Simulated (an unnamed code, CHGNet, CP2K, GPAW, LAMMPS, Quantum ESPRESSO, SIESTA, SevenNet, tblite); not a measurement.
# Quantum ESPRESSO runs on free surface of ionic liquid triethylsulfonium formate with water at 340 K (81 atoms)

How do the settings of Quantum ESPRESSO change the result for free surface of ionic liquid triethylsulfonium formate with water at 340 K (81 atoms)? A plane-wave run serves as the yardstick.

Main program and level: Quantum ESPRESSO 7.5; the method is named at each step.

## 1. Starting point

The cell holds 81 atoms: 21 C, 3 S, 50 H and 7 O. Its edges and angles: a = 8.574 Å, b = 8.574 Å, c = 21.346 Å, α = 90.0°, β = 90.0°, γ = 90.0°. 3 triethylsulfonium, 3 formate, 1 H2O placed at random, at 1.02 g/cm³, as a film with 10 Å of vacuum; overlaps pushed apart, then 10 ps at 390 K with MMFF94 bonds, angles, torsions, charges and radii (Halgren, J. Comput. Chem. 17, 490 (1996)) in harmonic and 12-6 forms; SPC/E water (Berendsen, Grigera and Straatsma, J. Phys. Chem. 91, 6269 (1987)); charges of ions scaled by 0.8. Snapshot after 30 ps at 340 K and fixed volume. Vacuum lies along c.

The yardstick, on the same geometry:

| Quantity | Value |
| --- | --- |
| method | Kohn-Sham DFT, PBE, PAW, plane waves (unnamed code); cutoff 420 eV, Γ point, fermi-dirac smearing of 0.05 eV; PAW set soft_2 |
| r.m.s. force component | 0.8353 eV/Å |
| longest force | 3.282 eV/Å |
| gap (highest filled to lowest empty level) | 1.984 eV |
| SCF cycles | 10 |
| time | 4.4 s on 8 threads of Arm Neoverse V2, shared host |
| CPU time | 31 s |

## 2. PBE, sssp-1.3.0-efficiency, 60/480 Ry

Method: Kohn-Sham DFT, PBE, SSSP efficiency 1.3.0 pseudopotentials, plane waves.

pw.in

```
&control
  calculation = 'scf'
  pseudo_dir = './pseudo'
  outdir = './tmp'
  disk_io = 'none'
  tprnfor = .true.
/
&system
  ibrav = 0
  nat = 81
  ntyp = 4
  ecutwfc = 60
  ecutrho = 480
  nosym = .true.
  occupations = 'smearing'
  smearing = 'fd'
  degauss = 0.003675
/
&electrons
  conv_thr = 4.0e-07
  electron_maxstep = 100
  mixing_beta = 0.4
  mixing_mode = 'local-TF'
  diagonalization = 'david'
/
ATOMIC_SPECIES
C 12.011 C.upf
S 32.060 S.upf
H 1.008 H.upf
O 15.999 O.upf
CELL_PARAMETERS angstrom
8.57364 0.00000 0.00000
0.00000 8.57364 0.00000
0.00000 0.00000 21.34624
ATOMIC_POSITIONS crystal
C 0.96828 0.29144 0.38304
C 0.09258 0.24219 0.33731
S 0.26555 0.16217 0.38231
C 0.24412 0.97024 0.34578
C 0.39400 0.89010 0.36342
C 0.40091 0.23210 0.32227
C 0.42710 0.40020 0.33471
H 0.86800 0.34331 0.35650
H 0.91879 0.18661 0.40348
H 0.02623 0.37808 0.41846
H 0.14288 0.33667 0.30930
H 0.03458 0.15120 0.30872
H 0.13388 0.91393 0.36482
H 0.25239 0.97988 0.29524
H 0.37236 0.76703 0.37296
H 0.48450 0.89007 0.32756
H 0.44925 0.91922 0.40811
H 0.35311 0.21886 0.27480
H 0.51550 0.17575 0.32029
H 0.31642 0.46959 0.34532
H 0.49714 0.41704 0.37502
H 0.50027 0.45967 0.29804
C 0.76575 0.70078 0.15033
C 0.60339 0.77530 0.15965
S 0.47155 0.60568 0.16900
C 0.44185 0.53330 0.08712
C 0.53601 0.38807 0.08515
C 0.29352 0.73164 0.16713
C 0.15378 0.64250 0.18804
H 0.80912 0.61340 0.18317
H 0.85753 0.79148 0.15727
H 0.77445 0.64688 0.10425
H 0.56530 0.82558 0.11458
H 0.59272 0.85761 0.20081
H 0.47519 0.61128 0.05182
H 0.31955 0.49834 0.08581
H 0.54368 0.34153 0.03976
H 0.49146 0.29312 0.11606
H 0.64880 0.40165 0.10560
H 0.28669 0.83746 0.19473
H 0.29220 0.76631 0.11783
H 0.17579 0.60271 0.23516
H 0.13841 0.54306 0.15569
H 0.05682 0.72395 0.19305
C 0.12788 0.72088 0.92109
C 0.24676 0.85345 0.93235
S 0.15929 0.04261 0.90917
C 0.32650 0.16883 0.92031
C 0.39976 0.19359 0.85771
C 0.06560 0.07533 0.98687
C 0.89657 0.00858 0.99044
H 0.17691 0.60174 0.92657
H 0.07475 0.72990 0.87101
H 0.02754 0.72982 0.95171
H 0.29791 0.85272 0.98072
H 0.34728 0.84194 0.89958
[... 21 atom lines left out ...]
H 0.64255 0.61026 0.88214
O 0.69148 0.17238 0.23080
H 0.73537 0.07819 0.25208
H 0.76924 0.21376 0.20010
K_POINTS gamma
```

On the command line:

```console
> OMP_NUM_THREADS=1 mpirun -np 4 pw.x -in pw.in > output.txt
```

The log of the run:

```text
Program PWSCF
     gamma-point specific algorithms are used
     Parallelization info
     sticks:   dense  smooth     PW     G-vecs:    dense   smooth      PW
     Min        2506    1250    310               470186   166178   20758
     Max        2508    1252    312               470203   166192   20772
     Sum       10029    5005   1245              1880781   664739   83063
     bravais-lattice index     =            0
     lattice parameter (alat)  =      16.2018  a.u.
     unit-cell volume          =   10588.8422 (a.u.)^3
     number of atoms/cell      =           81
     number of atomic types    =            4
     number of electrons       =       194.00
     number of Kohn-Sham states=          116
     kinetic-energy cutoff     =      60.0000  Ry
     charge density cutoff     =     480.0000  Ry
     scf convergence threshold =      4.0E-07
     mixing beta               =       0.4000
     number of iterations used =            8  local-TF  mixing
     Exchange-correlation= SLA  PW   PBX  PBC
                           (   1   4   3   4   0   0   0)
     crystal axes: (cart. coord. in units of alat)
               a(1) = (   1.000000   0.000000   0.000000 )
               a(2) = (   0.000000   1.000000   0.000000 )
               a(3) = (   0.000000   0.000000   2.489752 )
     reciprocal axes: (cart. coord. in units 2 pi/alat)
               b(1) = (  1.000000  0.000000  0.000000 )
               b(2) = (  0.000000  1.000000  0.000000 )
               b(3) = (  0.000000  0.000000  0.401646 )
     PseudoPot. # 1 for C :
     Pseudo is Projector augmented-wave + core cor, Zval =  4.0
     PseudoPot. # 2 for S :
     Pseudo is Ultrasoft + core correction, Zval =  6.0
     PseudoPot. # 3 for H :
     Pseudo is Ultrasoft, Zval =  1.0
     PseudoPot. # 4 for O :
     Pseudo is Projector augmented-wave + core cor, Zval =  6.0
     atomic species   valence    mass     pseudopotential
     C                 4.00    12.01100     C ( 1.00)
     S                 6.00    32.06000     S ( 1.00)
     H                 1.00     1.00800     H ( 1.00)
     O                 6.00    15.99900     O ( 1.00)
     No symmetry found
   Cartesian axes
     number of k points=     1  Fermi-Dirac smearing, width (Ry)=  0.0037
                       cart. coord. in units 2pi/alat
        k(    1) = (   0.0000000   0.0000000   0.0000000), wk =   2.0000000
     Dense  grid:   940391 G-vectors     FFT dimensions: ( 120, 120, 288)
     Smooth grid:   332370 G-vectors     FFT dimensions: (  80,  80, 200)
     Initial potential from superposition of free atoms
     starting charge     193.9985, renormalised to     194.0000
     negative rho (up, down):  1.540E-04 0.000E+00
     Starting wfcs are  174 randomized atomic wfcs
     Self-consistent Calculation
     iteration #  1     ecut=    60.00 Ry     beta= 0.40
     negative rho (up, down):  2.495E-07 0.000E+00
     total energy              =    -810.99691534 Ry
     estimated scf accuracy    <      10.37273011 Ry
     iteration #  2     ecut=    60.00 Ry     beta= 0.40
     total energy              =    -809.41873322 Ry
     estimated scf accuracy    <       4.24515782 Ry
     iteration #  3     ecut=    60.00 Ry     beta= 0.40
     total energy              =    -810.01620384 Ry
     estimated scf accuracy    <       0.46583887 Ry
     iteration #  4     ecut=    60.00 Ry     beta= 0.40
     total energy              =    -809.97997130 Ry
     estimated scf accuracy    <       0.21671688 Ry
     iteration #  5     ecut=    60.00 Ry     beta= 0.40
     total energy              =    -809.98404391 Ry
     estimated scf accuracy    <       0.09734844 Ry
     iteration #  6     ecut=    60.00 Ry     beta= 0.40
     negative rho (up, down):  5.965E-04 0.000E+00
     total energy              =    -809.97270687 Ry
     estimated scf accuracy    <       0.07105514 Ry
[...]
negative rho (up, down):  6.345E-03 0.000E+00
[...]
negative rho (up, down):  1.672E-02 0.000E+00
[...]
negative rho (up, down):  1.246E-03 0.000E+00
[...]
c_bands:  2 eigenvalues not converged
[...]
total energy              =    -809.96066245 Ry
[...]
iteration # 25     ecut=    60.00 Ry     beta= 0.40
[...]
total energy              =    -809.96066212 Ry
     estimated scf accuracy    <       0.00000202 Ry
     iteration # 26     ecut=    60.00 Ry     beta= 0.40
     negative rho (up, down):  5.109E-04 0.000E+00
     total energy              =    -809.96066208 Ry
     estimated scf accuracy    <       0.00000067 Ry
     iteration # 27     ecut=    60.00 Ry     beta= 0.40
     negative rho (up, down):  4.775E-04 0.000E+00
     End of self-consistent calculation
          k = 0.0000 0.0000 0.0000 ( 41532 PWs)   bands (ev):
   -22.1518 -21.8096 -21.7807 -20.1008 -19.9998 -19.8449 -19.7324 -19.6562
   -19.2761 -19.1375 -17.2838 -17.1470 -17.0417 -16.6450 -16.5846 -16.3988
   -15.4836 -15.2743 -14.7683 -13.3287 -13.2469 -12.9533 -12.9003 -12.6985
   -12.6560 -12.4173 -12.1370 -12.0591 -10.5282 -10.1175  -9.9071  -9.8191
    -9.7325  -9.6326  -9.5942  -9.4006  -9.3273  -9.1599  -9.1259  -9.1019
    -8.9536  -8.8796  -8.7256  -8.6466  -8.2873  -8.2223  -7.9217  -7.9175
[...]
-2.5284  -2.4687  -2.2870  -2.1767  -2.0373  -1.8768  -1.8282  -1.8034
    -1.7182   0.2689   0.4589   0.5390   0.9673   1.0106   1.3506   1.4649
     1.5536   2.0566   2.5765   2.6592   2.7810   2.8685   2.8819   3.0056
     3.0160   3.0871   3.1526   3.2463
     the Fermi energy is    -0.7184 ev
!    total energy              =    -809.96066194 Ry
     estimated scf accuracy    <       0.00000034 Ry
     smearing contrib. (-TS)   =      -0.00000000 Ry
     internal energy E=F+TS    =    -809.96066194 Ry
     The total energy is F=E-TS. E is the sum of the following terms:
     one-electron contribution =   -2736.59740576 Ry
     hartree contribution      =    1416.42769774 Ry
     xc contribution           =    -210.02285205 Ry
     ewald contribution        =     916.29378089 Ry
     one-center paw contrib.   =    -196.06188276 Ry
     convergence has been achieved in  27 iterations
     negative rho (up, down):  4.775E-04 0.000E+00
     Forces acting on atoms (cartesian axes, Ry/au):
     atom    1 type  1   force =     0.01630747    0.06972020    0.01954085
     atom    2 type  1   force =    -0.03226327    0.00628305    0.02299638
     atom    3 type  2   force =    -0.04307539   -0.01384882   -0.11895993
     atom    4 type  1   force =     0.01188799   -0.02960840    0.06460847
     atom    5 type  1   force =     0.02284458   -0.07551462    0.02776378
     atom    6 type  1   force =     0.03408249    0.02135327   -0.01967185
[...]
atom   79 type  4   force =    -0.03100767    0.02949620   -0.00901431
     atom   80 type  3   force =     0.00151716    0.02928543   -0.02191161
     atom   81 type  3   force =    -0.00630501   -0.02166194    0.02462133
     Total force =     0.504019     Total SCF correction =     0.001140
     Message from routine punch:
     Nothing written, as per user request (disk_io='none')
```

Banners, paths, timers and routine set-up lines are dropped from the logs unmarked, and long logs keep their key lines alone; longer cuts are marked.

Against the reference:

| Property | Result |
| --- | --- |
| r.m.s. force component | 0.8313 eV/Å |
| r.m.s. difference of force components | 19.1 meV/Å |
| longest difference of force vectors | 114.3 meV/Å |
| force difference over r.m.s. force | 2.287 % |
| slope of forces against the reference's | 0.995 |
| correlation of force components | 0.9998 |
| gap (highest filled to lowest empty level) | 1.987 eV |
| gap difference | 0.0027 eV |

Length of the force difference by element (eV/Å):

```csv
element,atoms,mean,most
C,21,0.020,0.073
H,50,0.011,0.049
O,7,0.088,0.11
S,3,0.0094,0.0096
```

Levels nearest the highest filled one (eV from it): -3.01, -2.00, -1.18, -0.81, -0.75, -0.57, -0.46, -0.32, -0.16, -0.11, -0.09, 0.00, 1.99, 2.18, 2.26, 2.69, 2.73, 3.07, 3.18, 3.27, 3.77, 4.29, 4.38, 4.50.

The surroundings of S25, one of the 3 S atoms, nearest first, numbered as they follow in the input and with coordinates relative to it.

```
atom      x      y      z  distance (Å)  bonds     Fx     Fy  Fz (eV/Å)
 S25   0.00   0.00   0.00          0.00      3  -1.36   2.17      -0.38
 C24   1.13   1.45  -0.20          1.85      4   1.10  -1.15      -0.13
 C28  -1.53   1.08  -0.04          1.87      4  -0.28  -0.20      -0.19
 C26  -0.25  -0.62  -1.75          1.87      4  -0.20  -1.76       2.17
 H41  -1.54   1.38  -1.09          2.34      1  -0.20   0.17      -0.04
 H33   0.80   1.89  -1.16          2.36      1   0.04   0.33       0.46
 H36  -1.30  -0.92  -1.78          2.39      1  -0.37   0.47      -0.07
 H34   1.04   2.16   0.68          2.49      1   0.00  -0.74      -0.77
 H35   0.03   0.05  -2.50          2.50      1   0.44   1.69      -1.14
 H40  -1.58   1.99   0.55          2.60      1   1.27   0.50       0.30
 C27   0.55  -1.87  -1.79          2.64      4  -0.14  -1.54       1.73
 C23   2.52   0.82  -0.40          2.68      4   0.88   1.38       0.26
 H39   1.52  -1.75  -1.35          2.68      1   1.28   0.32      -0.11
 C29  -2.72   0.32   0.41          2.77      4   0.06  -0.54      -0.55
```

Forces lie 2.3 % from the reference's.

The difference per atom is largest on O (0.088 eV/Å on average, against 0.020 on C).

## 3. PBE+D3(BJ), sssp-1.3.0-efficiency, 60/480 Ry

Method: Kohn-Sham DFT, PBE+D3(BJ), SSSP efficiency 1.3.0 pseudopotentials, plane waves.

pw.in: that of step 2 with these lines changed.

```diff
@@ -17,2 +17,5 @@
   degauss = 0.003675
+  vdw_corr = 'dft-d3'
+  dftd3_version = 4
+  dftd3_threebody = .false.
 /
```

The log of the run:

```text
[banner, memory and clock lines left out]
Program PWSCF
     gamma-point specific algorithms are used
     bravais-lattice index     =            0
     lattice parameter (alat)  =      16.2018  a.u.
     unit-cell volume          =   10588.8422 (a.u.)^3
     number of atoms/cell      =           81
     number of atomic types    =            4
     number of electrons       =       194.00
     number of Kohn-Sham states=          116
     kinetic-energy cutoff     =      60.0000  Ry
[... lines left out ...]
     scf convergence threshold =      4.0E-07
[... lines left out ...]
     number of k points=     1  Fermi-Dirac smearing, width (Ry)=  0.0037
[... lines left out ...]
     total energy              =    -811.23835601 Ry
[... lines left out ...]
     total energy              =    -809.66017388 Ry
[... lines left out ...]
     total energy              =    -810.25764451 Ry
[... lines left out ...]
     c_bands:  2 eigenvalues not converged
[... lines left out ...]
     total energy              =    -810.20210279 Ry
[... lines left out ...]
     total energy              =    -810.20210275 Ry
     estimated scf accuracy    <       0.00000067 Ry
     iteration # 27     ecut=    60.00 Ry     beta= 0.40
     negative rho (up, down):  4.775E-04 0.000E+00
     End of self-consistent calculation
          k = 0.0000 0.0000 0.0000 ( 41532 PWs)   bands (ev):
   -22.1518 -21.8096 -21.7807 -20.1008 -19.9998 -19.8449 -19.7324 -19.6562
   -19.2761 -19.1375 -17.2838 -17.1470 -17.0417 -16.6450 -16.5846 -16.3988
   -15.4836 -15.2743 -14.7683 -13.3287 -13.2469 -12.9533 -12.9003 -12.6985
[...]
-1.7182   0.2689   0.4589   0.5390   0.9673   1.0106   1.3506   1.4649
     1.5536   2.0566   2.5765   2.6592   2.7810   2.8685   2.8819   3.0056
     3.0160   3.0871   3.1526   3.2463
     the Fermi energy is    -0.7184 ev
!    total energy              =    -810.20210261 Ry
     estimated scf accuracy    <       0.00000034 Ry
     smearing contrib. (-TS)   =      -0.00000000 Ry
     internal energy E=F+TS    =    -810.20210261 Ry
     The total energy is F=E-TS. E is the sum of the following terms:
     one-electron contribution =   -2736.59740576 Ry
     hartree contribution      =    1416.42769774 Ry
     xc contribution           =    -210.02285205 Ry
     ewald contribution        =     916.29378089 Ry
     DFT-D3 Dispersion         =      -0.24144067 Ry
     one-center paw contrib.   =    -196.06188276 Ry
     convergence has been achieved in  27 iterations
     negative rho (up, down):  4.775E-04 0.000E+00
     Forces acting on atoms (cartesian axes, Ry/au):
     atom    1 type  1   force =     0.01662543    0.06937452    0.01868151
     atom    2 type  1   force =    -0.03198065    0.00604947    0.02228492
     atom    3 type  2   force =    -0.04315255   -0.01385018   -0.12042072
[...]
atom   80 type  3   force =     0.00151473    0.02939015   -0.02204907
     atom   81 type  3   force =    -0.00636506   -0.02163986    0.02470675
     Total force =     0.503746     Total SCF correction =     0.001140
     Message from routine punch:
     Nothing written, as per user request (disk_io='none')
```

Against the reference:

```
r.m.s. force component                           : 0.8309 eV/Å
r.m.s. difference of force components            : 20.75 meV/Å
longest difference of force vectors              : 117.8 meV/Å
force difference over r.m.s. force               : 2.484 %
slope of forces against the reference's          : 0.9944
correlation of force components                  : 0.9997
gap (highest filled to lowest empty level) : 1.987 eV
gap difference                                   : 0.0027 eV
```

Against the first run (2.3 %), the force difference from the reference is 2.5 %; the model has changed, so this is no error of the program alone.

The difference per atom is largest on O (0.095 eV/Å on average, against 0.026 on S).

[end of part 1 of 2]

[Also dropped from logs without a mark: logging warnings of Python, and SIESTA's first energy breakdown and zero terms.]

[Logs are printed without paths, hosts, clocks, repeated set-up lines and the standing remarks that a program may print on its own settings, such as how far it seeks lower states.]

[Hosts, paths, dates, database ids (printed as entryN), source tags and the programs' standing remarks are cut or masked in the printed files.]

[The MMFF94 radii named for the starting cell were scaled by 0.96; in molecules described by MMFF94, hydrogen bound to N, O or S took a small fixed 12-6 site in their place.]
